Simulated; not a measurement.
# N_F (0) in a 48-atom cell of BaMgF4 (Cmc2_1)

Aim: the structure, spin and electronic states of N_F in BaMgF4 (Cmc2_1) with charge 0. The model is a cell of 48 host atoms with 1 F taken out and 1 N put in.

Program: an electronic-structure code. Level of theory: plane-wave PAW DFT, PBEsol; relaxation and single points of a defect supercell. Results are calculated unless marked as measured.

**1. The starting structure**

The cell holds 48 atoms: 8 Ba, 8 Mg, 31 F and 1 N. Its edges and angles: a = 8.183 Å, b = 11.644 Å, c = 7.564 Å, α = 90.0°, β = 105.7°, γ = 90.0°. It derives from BaMgF4 (space group Cmc2_1). Nearest the centre at fractional (0.582, 0.540, 0.327): N48 at 0.00 Å, Mg27 at 1.95 Å, Ba14 at 2.60 Å, Ba38 at 2.60 Å, F31 at 2.73 Å, F9 at 2.85 Å, F20 at 2.89 Å, F44 at 2.89 Å.

Coordinates:

```xyz
48
Lattice="8.1833 0.0000 0.0000 0.0000 0.0000 -11.6445 -2.0458 7.2825 0.0000" Properties=species:S:1:pos:R:3 pbc="T T T"
Ba    0.0000    5.0877   -4.9705
Ba    2.0458    2.1948   -2.0594
Mg    0.0000    1.2302   -4.7170
Mg    2.0458    6.0524   -1.8058
F     2.0458    1.1521   -4.6363
F     0.0000    6.1305   -1.7252
F     0.0000    2.8730   -3.6023
F     2.0458    4.4095   -0.6911
F     2.0458    6.8683   -5.7725
F     0.0000    0.4142   -2.8614
F     2.0458    4.8987   -3.3779
F     0.0000    2.3838   -0.4668
Ba    0.0000    5.0877  -10.7927
Ba    2.0458    2.1948   -7.8816
Mg    0.0000    1.2302  -10.5392
Mg    2.0458    6.0524   -7.6281
F     2.0458    1.1521  -10.4586
F     0.0000    6.1305   -7.5474
F     0.0000    2.8730   -9.4245
F     2.0458    4.4095   -6.5134
F     2.0458    6.8683  -11.5947
F     0.0000    0.4142   -8.6836
F     2.0458    4.8987   -9.2001
F     0.0000    2.3838   -6.2890
Ba    4.0916    5.0877   -4.9705
Ba    6.1374    2.1948   -2.0594
Mg    4.0916    1.2302   -4.7170
Mg    6.1374    6.0524   -1.8058
F     6.1374    1.1521   -4.6363
F     4.0916    6.1305   -1.7252
F     4.0916    2.8730   -3.6023
F     6.1374    4.4095   -0.6911
F     6.1374    6.8683   -5.7725
F     4.0916    0.4142   -2.8614
F     6.1374    4.8987   -3.3779
F     4.0916    2.3838   -0.4668
Ba    4.0916    5.0877  -10.7927
Ba    6.1374    2.1948   -7.8816
Mg    4.0916    1.2302  -10.5392
Mg    6.1374    6.0524   -7.6281
F     6.1374    1.1521  -10.4586
F     4.0916    6.1305   -7.5474
F     4.0916    2.8730   -9.4245
F     6.1374    4.4095   -6.5134
F     6.1374    6.8683  -11.5947
F     4.0916    0.4142   -8.6836
F     6.1374    4.8987   -9.2001
N     4.0916    2.3838   -6.2890
```

Screening for the image-charge correction: ε∞ = (2.39, 2.29, 2.36), ε0 = (8.30, 18.84, 8.73), computed on the host (DFPT, PBEsol).

The cell's shortest repeat is 7.6 Å.

The run is spin-polarised, with the moment locked to 2 μB.

**2. Relaxing the atoms, PBEsol**

Each atom starts 0.03 Å or so off its site in a random direction. Forces are taken at one point at (¼, ¼, ¼). The moment is locked at 2 μB to get this spin state; other moments, where tried, are runs of their own.

q0_M2.relax/input.yaml

```yaml
crystal:
  lattice:
    - [4.09162614, 0.0, 0.0]
    - [0.0, 0.0, -5.82223004]
    - [-2.04581307, 7.28253357, 0.0]
  atoms:
    - { symbol: Ba, position: [0.34931166, 0.8537078, 0.69862332] }
    - { symbol: Ba, position: [0.65068834, 0.3537078, 0.30137668] }
    - { symbol: Mg, position: [0.08446045, 0.81016459, 0.1689209] }
    - { symbol: Mg, position: [0.91553955, 0.31016459, 0.8310791] }
    - { symbol: F, position: [0.57909845, 0.79631441, 0.15819691] }
    - { symbol: F, position: [0.42090155, 0.29631441, 0.84180309] }
    - { symbol: F, position: [0.19725258, 0.61870675, 0.39450515] }
    - { symbol: F, position: [0.80274742, 0.11870675, 0.60549485] }
    - { symbol: F, position: [0.97156269, 0.99145506, 0.94312539] }
    - { symbol: F, position: [0.02843731, 0.49145506, 0.05687461] }
    - { symbol: F, position: [0.83633294, 0.58017139, 0.67266589] }
    - { symbol: F, position: [0.16366706, 0.08017139, 0.32733411] }
  supercell: [2, 2, 1]
  defects: [{ substitution: { at: 47, symbol: "N" } }]
basis:
  ecutwfc: 420
  xc_grid: 2
hamiltonian:
  xc: pbesol
kpoints:
  mp_grid: { grid: [1, 1, 1], shift: [0.25, 0.25, 0.25] }
magnetization:
  spin_polarized: true
  initial_magnetization: 2
  spin_locking: { lock_magnetization: hard }
scf:
  occupations: { method: fixed }
  max_iter: 80
output:
  forces: true
  charged_corrections: { epsilon: [2.39, 2.29, 2.36], static_epsilon: [8.3, 18.84, 8.73] }
relax:
  f_tol: 0.03
  max_steps: 80
  random_displacement: { amplitude: 0.03, seed: 35 }
checkpoint:
  write: "../q0_M2.relax.run"
  compress: false
  write_wavefunctions: true
  write_every: 100000
```

Launch:

```
$ dft run input.yaml --threads 4 --pin off --max-ram 6594MiB --backend cpu --events-out ev --progress --plain --runs-dir out
```

Numbers of over 12 decimals in the logs are rounded to 6 here.

The program printed:

```text
[... repeated set-up lines and file paths are left out, and long positions are rounded to six places ...]
Engine: dft, aarch64-unknown-linux-gnu
Pseudopotentials: kind: paw
Pseudopotential: Ba, paw, valence charge 10, recommended cutoff 420 eV (normal), Ba.paw
Pseudopotential: Mg, paw, valence charge 10, recommended cutoff 420 eV (normal), Mg.paw
Pseudopotential: F, paw, valence charge 7, recommended cutoff 420 eV (normal), F.paw
Pseudopotential: N, paw, valence charge 5, recommended cutoff 420 eV (normal), N.paw
Functional definition: PBEsol
  exchange = pbesol_x
  correlation = pbesol_c
Crystal: 48 atoms, lattice volume = 693.949 Å³
Basis set: ecut = 420 eV, 13585 PW (Γ), exchange–correlation on 120×160×108 points (8 copies of the dense FFT grid, shifted against one another)
Bands: 240, of which v1, the nominal top of the filled ones, is band 191 counted from 1 (190 counted from 0)
Symmetry: 1 space group operations
k-points: 1
Non-local potential: Ba, projectors of the file, l = 0: 3, l = 1: 2, l = 2: 2, l = 3: 2
Non-local potential: Mg, projectors of the file, l = 0: 3, l = 1: 2, l = 2: 1
Non-local potential: F, projectors of the file, l = 0: 2, l = 1: 2, l = 2: 1
Non-local potential: N, projectors of the file, l = 0: 2, l = 1: 2, l = 2: 1
PAW form: soft (Blöchl's): semilocal exchange-correlation on the pseudo side does not see the compensation charge
PAW frozen core: Ba, regenerated for the run's functional, and the local potential with it (the file was generated under x = pbe(κ = 0.804, μ = 0.219515), c = pbe(β = 0.066725))
PAW frozen core: Mg, regenerated for the run's functional, and the local potential with it (the file was generated under x = pbe(κ = 0.804, μ = 0.219515), c = pbe(β = 0.066725))
PAW frozen core: F, regenerated for the run's functional, and the local potential with it (the file was generated under x = pbe(κ = 0.804, μ = 0.219515), c = pbe(β = 0.066725))
PAW frozen core: N, regenerated for the run's functional, and the local potential with it (the file was generated under x = pbe(κ = 0.804, μ = 0.219515), c = pbe(β = 0.066725))
PAW one-centre angular grid: Ba, 194 points (default); XC on 64 Gauss nodes
PAW one-centre angular grid: Mg, 110 points (default); XC on 64 Gauss nodes
PAW one-centre angular grid: F, 110 points (default); XC on 64 Gauss nodes
PAW one-centre angular grid: N, 110 points (default); XC on 64 Gauss nodes
Initial density: superposition of atomic densities (chi_scale 0.1, normalization cell, long waves kept (reshape's long-wave potential 0.43 eV rms))
Starting moments: Σ|m| = 2 μB on 48 of 48 sites
Initial wavefunctions: pseudopotential atomic-orbital guess
Functional: x = pbesol(κ = 0.804, μ = 0.123457), c = pbesol(β = 0.046)
SCF iter   1: F=—  HF=-87518.993295 eV  |F-HF|=—  |Δ(HF+E_count)|=         —  Δρ=8.46e-2 (↑7.44e-2 ↓8.46e-2)  dr2=2.03e2  dr2_m=1.38e0  M=2.000 μB ∫|m|=2.130 μB  β_m=0.30  ethr=3.10e-3  ⟨swp⟩=8.5  Hψ=1655  notcnv=0  defer=89
preconditioner: auto → Resta (q_TF=auto, 2.470 Å⁻¹)  ε∞=4.2  [insulator: Δε(μ)=0.071 eV  Ē_g=13.786 eV  n_scr=174 (ndim 8)  ℏωp=24.5 eV  f_vac=0.000  ε∞_Penn≈4.2]
spin=Collinear: Resta preconditioning applied to the charge; magnetization (m = ρ↑ − ρ↓) channel mixes plain (no charge-response kernel on spin).
SCF iter   2: F=—  HF=-87480.551328 eV  |F-HF|=—  |Δ(HF+E_count)|=    3.84e1  Δρ=3.56e-2 (↑2.75e-2 ↓3.56e-2)  dr2=2.71e1  dr2_m=1.45e0  M=2.000 μB ∫|m|=2.190 μB  β_m=0.34  ethr=3.10e-3  ⟨swp⟩=5.0  Hψ=907  notcnv=0  defer=93
SCF iter   3: F=—  HF=-87475.307042 eV  |F-HF|=—  |Δ(HF+E_count)|=    5.24e0  Δρ=2.12e-2 (↑1.65e-2 ↓2.12e-2)  dr2=9.97e0  dr2_m=8.04e-1  M=2.000 μB ∫|m|=2.151 μB  β_m=0.52  ethr=3.10e-3  ⟨swp⟩=3.0  Hψ=772  notcnv=0  defer=93
SCF iter   4: F=—  HF=-87472.810553 eV  |F-HF|=—  |Δ(HF+E_count)|=    2.50e0  Δρ=7.09e-3 (↑6.72e-3 ↓7.09e-3)  dr2=1.69e0  dr2_m=7.87e-2  M=2.000 μB ∫|m|=2.093 μB  β_m=0.57  ethr=2.61e-3  ⟨swp⟩=3.5  Hψ=769  notcnv=0  defer=92
SCF iter   5: F=—  HF=-87472.433084 eV  |F-HF|=—  |Δ(HF+E_count)|=   3.77e-1  Δρ=2.73e-3 (↑2.30e-3 ↓2.73e-3)  dr2=1.47e-1  dr2_m=3.48e-3  M=2.000 μB ∫|m|=2.057 μB  β_m=0.73  ethr=4.44e-4  ⟨swp⟩=4.0  Hψ=792  notcnv=0  defer=94
SCF iter   6: F=—  HF=-87472.486245 eV  |F-HF|=—  |Δ(HF+E_count)|=   5.32e-2  Δρ=1.25e-3 (↑1.08e-3 ↓1.25e-3)  dr2=3.00e-2  dr2_m=1.04e-3  M=2.000 μB ∫|m|=2.051 μB  β_m=0.74  ethr=3.85e-5  ⟨swp⟩=3.0  Hψ=805  notcnv=0  defer=94
SCF iter   7: F=—  HF=-87472.495098 eV  |F-HF|=—  |Δ(HF+E_count)|=   8.85e-3  Δρ=5.48e-4 (↑3.41e-4 ↓5.48e-4)  dr2=3.50e-3  dr2_m=4.24e-4  M=2.000 μB ∫|m|=2.049 μB  β_m=0.82  ethr=7.86e-6  ⟨swp⟩=4.0  Hψ=658  notcnv=0  defer=94
SCF iter   8: F=—  HF=-87472.497807 eV  |F-HF|=—  |Δ(HF+E_count)|=   2.71e-3  Δρ=2.94e-4 (↑2.04e-4 ↓2.94e-4)  dr2=9.67e-4  dr2_m=9.11e-5  M=2.000 μB ∫|m|=2.047 μB  β_m=0.84  ethr=9.16e-7  ⟨swp⟩=3.0  Hψ=768  notcnv=0  defer=94
SCF iter   9: F=—  HF=-87472.498096 eV  |F-HF|=—  |Δ(HF+E_count)|=   2.89e-4  Δρ=1.55e-4 (↑1.11e-4 ↓1.55e-4)  dr2=2.91e-4  dr2_m=2.78e-5  M=2.000 μB ∫|m|=2.047 μB  β_m=0.82  ethr=2.53e-7  ⟨swp⟩=2.5  Hψ=646  notcnv=0  defer=94
SCF iter  10: F=—  HF=-87472.498106 eV  |F-HF|=—  |Δ(HF+E_count)|=   1.02e-5  Δρ=4.77e-5 (↑2.88e-5 ↓4.77e-5)  dr2=2.52e-5  dr2_m=3.28e-6  M=2.000 μB ∫|m|=2.047 μB  β_m=0.91  ethr=7.62e-8  ⟨swp⟩=2.5  Hψ=678  notcnv=0  defer=94
SCF iter  11: F=-87472.498106 eV  HF=-87472.498113 eV  |F-HF|=7.21e-6  |Δ(HF+E_count)|=   7.06e-6  Δρ=2.61e-5 (↑2.59e-5 ↓2.61e-5)  dr2=1.18e-5  dr2_m=5.73e-7  M=2.000 μB ∫|m|=2.047 μB  ethr=5.89e-9  ⟨swp⟩=4.0  Hψ=1622  notcnv=0
SCF 1 converged in 11 iterations: F = -87472.498106 eV  dr2 = 1.18e-5
  greatest PAW one-centre occupation: 1.000 electrons in one spin orbital (limit 2), on the Mg atom at site 26 (counted from 0), in its partial waves of l = 0
relax step   1: F+E_penalty+E_count = -87472.49810606 eV  Δ(F+E_penalty+E_count) = +0.000e0 eV  max|allowed force component| = 1.198e0 eV/Å  Δτ_max = 0.0000 Å  (11 SCF iters, dr2 threshold 2.25e-5 eV, accepted)
[... the SCF cycles and remarks between the steps are left out from here to the last step ...]
relax step   2: F+E_penalty+E_count = -87472.54495685 eV  Δ(F+E_penalty+E_count) = -4.685e-2 eV  max|allowed force component| = 9.217e-1 eV/Å  Δτ_max = 0.1796 Å  (7 SCF iters, dr2 threshold 8.97e-5 eV, accepted)
relax step   3: F+E_penalty+E_count = -87472.69897072 eV  Δ(F+E_penalty+E_count) = -1.540e-1 eV  max|allowed force component| = 3.143e-1 eV/Å  Δτ_max = 0.1029 Å  (6 SCF iters, dr2 threshold 5.31e-5 eV, accepted)
relax step   4: F+E_penalty+E_count = -87472.74376106 eV  Δ(F+E_penalty+E_count) = -4.479e-2 eV  max|allowed force component| = 1.466e-1 eV/Å  Δτ_max = 0.0352 Å  (5 SCF iters, dr2 threshold 1.15e-5 eV, accepted)
relax step   5: F+E_penalty+E_count = -87472.74695675 eV  Δ(F+E_penalty+E_count) = -3.196e-3 eV  max|allowed force component| = 4.263e-2 eV/Å  Δτ_max = 0.0071 Å  (5 SCF iters, dr2 threshold 2.50e-6 eV, accepted)
SCF iter   1: F=—  HF=-87472.749285 eV  |F-HF|=—  |Δ(HF+E_count)|=         —  Δρ=1.21e-3 (↑1.02e-3 ↓1.21e-3)  dr2=1.40e-2  dr2_m=2.51e-3  M=2.000 μB ∫|m|=2.050 μB  β_m=0.30  ethr=3.12e-5  ⟨swp⟩=5.0  Hψ=972  notcnv=0  defer=94
SCF iter   2: F=—  HF=-87472.748367 eV  |F-HF|=—  |Δ(HF+E_count)|=   9.18e-4  Δρ=8.31e-4 (↑6.95e-4 ↓8.31e-4)  dr2=6.27e-3  dr2_m=1.35e-3  M=2.000 μB ∫|m|=2.050 μB  β_m=0.61  ethr=3.67e-6  ⟨swp⟩=2.5  Hψ=613  notcnv=0  defer=94
SCF iter   3: F=—  HF=-87472.748612 eV  |F-HF|=—  |Δ(HF+E_count)|=   2.45e-4  Δρ=1.63e-4 (↑8.38e-5 ↓1.63e-4)  dr2=1.44e-4  dr2_m=5.37e-5  M=2.000 μB ∫|m|=2.049 μB  β_m=0.77  ethr=1.64e-6  ⟨swp⟩=2.5  Hψ=639  notcnv=0  defer=94
SCF iter   4: F=—  HF=-87472.748701 eV  |F-HF|=—  |Δ(HF+E_count)|=   8.91e-5  Δρ=8.18e-5 (↑6.86e-5 ↓8.18e-5)  dr2=7.89e-5  dr2_m=5.30e-6  M=2.000 μB ∫|m|=2.050 μB  β_m=0.68  ethr=3.76e-8  ⟨swp⟩=2.0  Hψ=747  notcnv=0  defer=91
SCF iter   5: F=—  HF=-87472.748374 eV  |F-HF|=—  |Δ(HF+E_count)|=   3.27e-4  Δρ=2.43e-5 (↑1.31e-5 ↓2.43e-5)  dr2=3.38e-6  dr2_m=1.30e-6  M=2.000 μB ∫|m|=2.050 μB  β_m=0.84  ethr=2.07e-8  ⟨swp⟩=2.0  Hψ=695  notcnv=0  defer=87
SCF iter   6: F=—  HF=-87472.748376 eV  |F-HF|=—  |Δ(HF+E_count)|=   2.39e-6  Δρ=1.23e-5 (↑4.48e-6 ↓1.23e-5)  dr2=7.65e-7  dr2_m=2.86e-7  M=2.000 μB ∫|m|=2.050 μB  β_m=0.92  ethr=8.85e-10  ⟨swp⟩=2.0  Hψ=665  notcnv=0  defer=87
SCF iter   7: F=—  HF=-87472.748377 eV  |F-HF|=—  |Δ(HF+E_count)|=   5.47e-7  Δρ=5.63e-6 (↑4.13e-6 ↓5.63e-6)  dr2=3.07e-7  dr2_m=3.69e-8  M=2.000 μB ∫|m|=2.050 μB  β_m=0.89  ethr=2.00e-10  ⟨swp⟩=2.5  Hψ=715  notcnv=0  defer=87
iter 8 did not close the SCF: its close was put off for a magnetic moment that had not settled (scf_convergence_deferred on its scf_iter line)
SCF iter   8: F=-87472.748377 eV  HF=-87472.748377 eV  |F-HF|=6.06e-8  |Δ(HF+E_count)|=   6.72e-9  Δρ=2.95e-6 (↑2.29e-6 ↓2.95e-6)  dr2=9.32e-8  dr2_m=8.62e-9  M=2.000 μB ∫|m|=2.050 μB  β_m=0.84  ethr=2.62e-11  ⟨swp⟩=3.0  Hψ=1567  notcnv=0
SCF iter   9: F=-87472.748377 eV  HF=-87472.748377 eV  |F-HF|=1.02e-9  |Δ(HF+E_count)|=   8.18e-9  Δρ=6.94e-7 (↑5.10e-7 ↓6.94e-7)  dr2=5.70e-9  dr2_m=7.97e-10  M=2.000 μB ∫|m|=2.050 μB  ethr=2.44e-11  ⟨swp⟩=2.0  Hψ=1357  notcnv=0
SCF 6 converged in 9 iterations: F = -87472.748377 eV  dr2 = 5.70e-9
relax step   6: F+E_penalty+E_count = -87472.74837677 eV  Δ(F+E_penalty+E_count) = -1.420e-3 eV  max|allowed force component| = 2.204e-2 eV/Å  Δτ_max = 0.0215 Å  (9 SCF iters, accepted)
NSCF: frozen V_eff on 1 k-points
the band table was solved once a step of the walk had ended and its energy, with any forces and stress, was formed, with the checks that follow a solve (2213 applications of the Hamiltonian). They found nothing against the state; [...]
SCF converged after 9 iterations
Stability checked in part: among states of this total moment the steps that led to this state did not find it unstable. No probe was made; neither looks for a lower state of another moment (fixed_total_moment; see scf.lower_state_search)
Magnetization: 2.0000 μB (192.0000 up, 190.0000 down)
Absolute magnetization: 2.0497 μB (∫|ρ↑−ρ↓|, with the PAW one-centre terms)
Spin contamination: 0.0059 ħ² per cell (⟨S²⟩ above its minimum at these occupations)
Per-site moments (μB) at R_I (Å): [(0.000200966, 1.071411), (0.000134265, 1.063480), (-1.154889516587512e-6, 0.804797), [... 45 left out ...]
Free energy (F): -87472.748377 eV
Harris-Foulkes:  -87472.748377 eV  (|F-HF|=1.02e-9)
Internal energy: -87472.748377 eV  (E = F + TS)
E sigma→0 (E₀):  -87472.748377 eV
Fermi energy:    6.149165 (↑ 5.224587, ↓ 6.149165) eV
--- Per-component energies (eV) ---
  E_band       = -3795.934535
  E_kinetic    = 8519.665896
  E_local      = -34909.659206  (includes V_loc(G=0)·N_el)
  E_nonlocal   = 3566.122108
  E_hartree    = 13114.980578
  E_xc         = -4087.332702
  E_vxc        = -4635.819480  (∫ρ·V_xc dr)
  E_paw        = -49498.840370  (= ΣΔE_a)
  E_vpaw       = -2566.272370  (= ΣTr[D̂ρ^β])
  E_aug_tail   = 0.063508  (compensation charges beyond the density's cutoff)
  E_ewald      = -24180.774373
  E_core_change = 3.026184  (= ΣΔE_core)
  E_smearing   = -0.000000  (= −TS)
  E_closure    = 0.000000  (closes the sum)
  Σ components = -87472.748377   (vs F -87472.748377, Δ=0.00e0)
--- Forces (eV/Å), atoms counted from 1 ---
  atom   1  Ba    -0.00223284    -0.00472439     0.00052750
  atom   2  Ba    -0.00804741    -0.00141892    -0.00422580
  [... 2 atoms left out ...]
  atom   5  F     -0.00033604     0.00015706    -0.00153530
  [... 3 atoms left out ...]
  atom   9  F      0.00528936     0.00962865    -0.00514934
  [... 4 atoms left out ...]
  atom  14  Ba     0.00691149     0.00362163     0.00689777
  [... 5 atoms left out ...]
  atom  20  F     -0.01224568     0.00917660     0.00033081
  [... 6 atoms left out ...]
  atom  27  Mg    -0.00878168    -0.01831784     0.01553334
  [... 1 atom left out ...]
  atom  29  F     -0.00153978     0.00376539    -0.00150487
  [... 1 atom left out ...]
  atom  31  F      0.00118189     0.00123438    -0.00722521
  [... 6 atoms left out ...]
  atom  38  Ba    -0.00414550     0.01125717    -0.00312394
  [... 5 atoms left out ...]
  atom  44  F      0.01025251     0.00821757     0.00401939
  [... 3 atoms left out ...]
  atom  48  N      0.00734914    -0.02204280    -0.01179078
  max |Σ_I F_I| component: 6.53e-5 eV/Å
--- Band table (eV) ---
  k-point 0 ↑: bands = ["-66.9353", "-66.9286", "-66.9228", "-66.9065", [... 232 left out ...] "14.8588", "14.9055", "15.1216", "15.1618"]
  k-point 0 ↓: bands = ["-66.9353", "-66.9285", "-66.9228", "-66.9065", [... 232 left out ...] "14.8795", "15.0056", "15.1580", "15.2269"]
--- Relaxed structure (6 steps of the walk, 6 accepted, 0 SCFs on fresh bases) ---
  F+E_penalty+E_count = -87472.74837677 eV   max|allowed force component| = 2.204e-2 eV/Å
  atoms:
    - { symbol: Ba, position: [0.174357, 0.427248, 0.697989] }
    - { symbol: Ba, position: [0.325151, 0.177803, 0.302770] }
    [... 2 atoms left out ...]
    - { symbol: F, position: [0.287230, 0.393741, 0.152437] }
    [... 3 atoms left out ...]
    - { symbol: F, position: [0.482534, 0.493451, 0.938727] }
    [... 4 atoms left out ...]
    - { symbol: Ba, position: [0.324949, 0.683705, 0.309713] }
    [... 5 atoms left out ...]
    - { symbol: F, position: [0.400912, 0.558735, 0.605280] }
    [... 6 atoms left out ...]
    - { symbol: Mg, position: [0.540701, 0.400216, 0.162795] }
    [... 1 atom left out ...]
    - { symbol: F, position: [0.787800, 0.394196, 0.146719] }
    [... 1 atom left out ...]
    - { symbol: F, position: [0.599655, 0.308322, 0.395182] }
    [... 6 atoms left out ...]
    - { symbol: Ba, position: [0.829544, 0.683959, 0.309520] }
    [... 5 atoms left out ...]
    - { symbol: F, position: [0.901791, 0.558600, 0.605569] }
    [... 3 atoms left out ...]
    - { symbol: N, position: [0.584403, 0.543691, 0.336888] }
```

Elapsed: 1.8 min, on 4 threads of Arm Neoverse V1, shared host; peak memory 2 GiB.

Relaxation path:

```csv
step,energy less that of the first step (eV),largest force component (eV/Å)
1,0.0000,1.1983
2,-0.0469,0.9217
3,-0.2009,0.3144
4,-0.2457,0.1466
5,-0.2489,0.0426
6,-0.2503,0.0220
```

The atoms that moved most (Å, from the sites as typed, ahead of the random displacement, the mean shift of all atoms taken out):

```csv
atom,dx,dy,dz,length
Ba38,0.017,0.062,-0.078,0.101
Ba14,-0.021,0.064,-0.075,0.100
F29,0.009,-0.081,0.051,0.096
N48,0.001,0.073,-0.037,0.081
Mg27,0.000,-0.042,0.062,0.074
Ba13,-0.001,0.068,0.021,0.071
F43,-0.009,0.006,-0.068,0.069
F5,-0.007,-0.039,0.056,0.069
```

The largest force component ends at 0.0220 eV/Å, within the tolerance of 0.03 eV/Å. The energy fell by 0.25 eV, counted from the randomly displaced start.

Neighbours of N48 at the end:

```csv
atom,distance (Å)
Mg27,2.097
Ba38,2.638
Ba14,2.640
F31,2.773
F44,2.837
F20,2.838
F9,2.958
F5,3.012
Ba25,3.023
F29,3.027
```

(Continued in part 2 of 3.)

[Logs are printed without paths, hosts, clocks, repeated set-up lines and the standing remarks that a program may print on its own settings, such as how far it seeks lower states.]

[Hosts, paths, dates, database ids (printed as entryN), source tags and the programs' standing remarks are cut or masked in the printed files.]

[A defect's name tells the site on which it was built; relaxed atoms can leave that site.]

[For some hosts the program warned that the k-mesh of the response run may be too coarse for force constants and the static dielectric constant; such warnings are not shown here.]
